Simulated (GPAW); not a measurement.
Hg2MoO4 (C2/c) has these O sites:
A. atom 7: 1 Mo at 1.74 Å (terminal, site symmetry 1), then 1 Hg at 2.57 Å and 1 Hg at 2.61 Å
B. atom 8: 1 Mo at 1.90 Å, 1 Hg at 2.17 Å and 1 Mo at 2.29 Å (distorted trigonal planar, site symmetry 1), then 1 O at 2.46 Å and 2 O at 2.71 Å

Their O K edges were computed (GPAW, LDA, full core hole (charged cell), 14-atom cell with 4.9 Å between holes, 4×3×3 k points, dipole transitions, Gaussian full width 0.9 eV up to 4 eV, rising linearly to 3.5 eV at 25 eV, without spin-orbit coupling) and are given in random order.

On one photon-energy scale, from the lowest onset; each scaled to a mean of 1 over its first 20 eV.

| E (eV) | spectrum 1 | spectrum 2 |
| --- | --- | --- |
| -2.0 | 0.00 | 0.00 |
| -1.5 | 0.00 | 0.00 |
| -1.0 | 0.01 | 0.00 |
| -0.5 | 0.28 | 0.04 |
| 0.0 | 1.87 | 0.36 |
| 0.5 | 3.18 | 1.10 |
| 1.0 | 1.85 | 1.76 |
| 1.5 | 0.89 | 1.92 |
| 2.0 | 0.71 | 1.43 |
| 2.5 | 0.78 | 0.83 |
| 3.0 | 1.15 | 0.86 |
| 3.5 | 2.02 | 1.26 |
| 4.0 | 2.17 | 1.31 |
| 4.5 | 1.41 | 1.46 |
| 5.0 | 1.01 | 1.64 |
| 5.5 | 0.89 | 1.34 |
| 6.0 | 0.89 | 1.05 |
| 6.5 | 0.89 | 0.84 |
| 7.0 | 0.83 | 0.74 |
| 7.5 | 0.77 | 0.72 |
| 8.0 | 0.73 | 0.65 |
| 8.5 | 0.75 | 0.59 |
| 9.0 | 0.84 | 0.62 |
| 9.5 | 0.95 | 0.71 |
| 10.0 | 0.99 | 0.80 |
| 10.5 | 0.94 | 0.90 |
| 11.0 | 0.85 | 1.01 |
| 11.5 | 0.81 | 1.12 |
| 12.0 | 0.81 | 1.20 |
| 12.5 | 0.80 | 1.23 |
| 13.0 | 0.76 | 1.19 |
| 13.5 | 0.73 | 1.13 |
| 14.0 | 0.72 | 1.04 |
| 14.5 | 0.73 | 0.95 |
| 15.0 | 0.73 | 0.87 |
| 15.5 | 0.72 | 0.79 |
| 16.0 | 0.69 | 0.74 |
| 16.5 | 0.66 | 0.71 |
| 17.0 | 0.66 | 0.70 |
| 17.5 | 0.69 | 0.73 |
| 18.0 | 0.75 | 0.77 |
| 18.5 | 0.82 | 0.81 |
| 19.0 | 0.91 | 0.85 |
| 19.5 | 0.98 | 0.87 |
| 20.0 | 1.04 | 0.88 |
| 20.5 | 1.08 | 0.86 |
| 21.0 | 1.09 | 0.83 |
| 21.5 | 1.08 | 0.79 |
| 22.0 | 1.04 | 0.75 |
| 22.5 | 0.99 | 0.72 |
| 23.0 | 0.94 | 0.68 |
| 23.5 | 0.88 | 0.65 |
| 24.0 | 0.82 | 0.63 |
| 24.5 | 0.78 | 0.62 |
| 25.0 | 0.75 | 0.61 |
| 25.5 | 0.74 | 0.62 |
| 26.0 | 0.74 | 0.64 |
| 26.5 | 0.75 | 0.66 |
| 27.0 | 0.77 | 0.69 |
| 27.5 | 0.79 | 0.73 |
| 28.0 | 0.81 | 0.76 |
| 28.5 | 0.83 | 0.80 |
| 29.0 | 0.85 | 0.83 |
| 29.5 | 0.88 | 0.86 |
| 30.0 | 0.90 | 0.89 |
| 30.5 | 0.92 | 0.92 |
| 31.0 | 0.94 | 0.94 |
| 31.5 | 0.95 | 0.95 |
| 32.0 | 0.96 | 0.96 |

Which spectrum belongs to which site?

Spectrum 1 is A (onset at +0.00 eV, maxima 0.5 eV (3.18), 3.8 eV (2.28) and 21.0 eV (1.09) above its own zero). Spectrum 2 is B (onset at +0.05 eV, maxima 1.3 eV (1.95), 3.7 eV (1.33) and 4.9 eV (1.65) above its own zero).

Wall times of the underlying runs (GPAW, LDA, Hg2MoO4, 14 atoms, cutoff 500 eV), all on 4 MPI ranks of Intel Xeon Platinum 8488C (Sapphire Rapids), shared host:

| run | k-mesh | spectrum's k-mesh | empty bands | core hole | runs | wall time |
| --- | --- | --- | --- | --- | --- | --- |
| SCF | 2×2×3 | – | – | – | 1 | 39 s |
| core-level spectrum | 3×2×2 | 4×3×3 | 150 | FCH | 2 | 2.2 to 2.3 min each |

[Hosts, paths, dates, database ids (printed as entryN), source tags and the programs' standing remarks are cut or masked in the printed files.]

[Lists of maxima count a maximum above −3 eV only where it reaches 4 % of the highest in the window and stands out from its surroundings by 2 % of it (1.5 % where it reaches 55 %); shoulders and weaker maxima are passed over, and of the rest the first, up to two pre-edge ones and the few strongest are named.]
